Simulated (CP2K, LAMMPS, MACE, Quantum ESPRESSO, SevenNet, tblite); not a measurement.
# Pressure against volume in glassy 64SiO2-28Al2O3-4SrO-4Li2O (mol %) (88 atoms), QE, PBE

Density of this cell: 2.83 g/cm³. The cell holds 88 atoms: 16 Si, 14 Al, 1 Sr, 2 Li and 55 O. Its edges and angles: a = 10.195 Å, b = 10.195 Å, c = 10.195 Å, α = 90.0°, β = 90.0°, γ = 90.0°. 88 atoms (16 Si, 14 Al, 1 Sr, 2 Li, 55 O) placed at random at 2.58 g/cm³, melted at 4000 K for 10 ps at fixed volume with the Morse and Coulomb pair potential with partial charges (Pedone, Malavasi, Menziani, Cormack and Segre, J. Phys. Chem. B 110, 11780 (2006)). Quenched from 4000 K to 300 K at 200 K/ps and fixed volume, held 10 ps at zero pressure. Then the atoms were relaxed with SevenNet 0 in the fixed cell.

Calculated with Quantum ESPRESSO 7.5: PBE; plane waves, SSSP efficiency, 60/480 Ry; k-points Γ. The unchanged cell has V0 = 12.043 Å³ an atom and P0 = 3.448 GPa. It is scaled evenly, and SevenNet 0 relaxes the atoms at each volume before the single point.

```
volume (Å³/atom)  pressure (GPa)
          11.320               ?
          11.682           6.260
          12.404           1.029
          12.765          -1.011
```

Task: Fit a second-order expansion in ln V to the rows given and extrapolate to the withheld row.

**Working.**

To second order in u = ln(V/V0), P = P0 − B u + ½ B B′ u², with B the bulk modulus at V0 and B′ its pressure derivative. So v = (P − P0)/u is a line in u, with intercept −B and slope ½ B B′.

```
         u   v (GPa)
-0.0304592  -92.3202
 0.0295588  -81.8572
 0.0582689  -76.5297
```

With n = 3: mean u = 0.0191228, mean v = -83.5690, Σ(u − ū)² = 0.0040997, Σ(u − ū)(v − v̄) = 0.72733. Slope b = 0.72733 / 0.0040997 = 177.41; intercept a = v̄ − b ū = -86.962.

So B = 87.0 GPa and B′ = 2b/B = 4.1. At the withheld volume u = -0.06188, v = a + b u = -97.94 GPa, and P = P0 + u v.

Prediction at 11.320: 9.508 GPa. The run gave 8.12 GPa, so the fit is high by 1.4 GPa (17 % of the value).

B′ = 4.1 rests on three points, and the miss at the fourth puts it in doubt. Among the rows given, the largest miss of the fit is at 12.765, by 0.0055 GPa (0.060 % of the range of the table).

Limits: Static cells at zero temperature, with the cell shape held. The atoms follow SevenNet 0, not this level's own minimum.

Wall times in the study that this comes from, which may hold more runs than are used here (SrLi2Al14Si16O55, 88 atoms), on shared hosts:

| program | run | level | k-mesh | hardware | runs | wall time |
| --- | --- | --- | --- | --- | --- | --- |
| Quantum ESPRESSO's pw.x | SCF | PBE | 1×1×1 | 4 MPI ranks of Arm Neoverse V1 | 5 | 2.6 to 3.2 min each |

[Logs are printed without paths, hosts, clocks, repeated set-up lines and the standing remarks that a program may print on its own settings, such as how far it seeks lower states.]

[Hosts, paths, dates, database ids (printed as entryN), source tags and the programs' standing remarks are cut or masked in the printed files.]
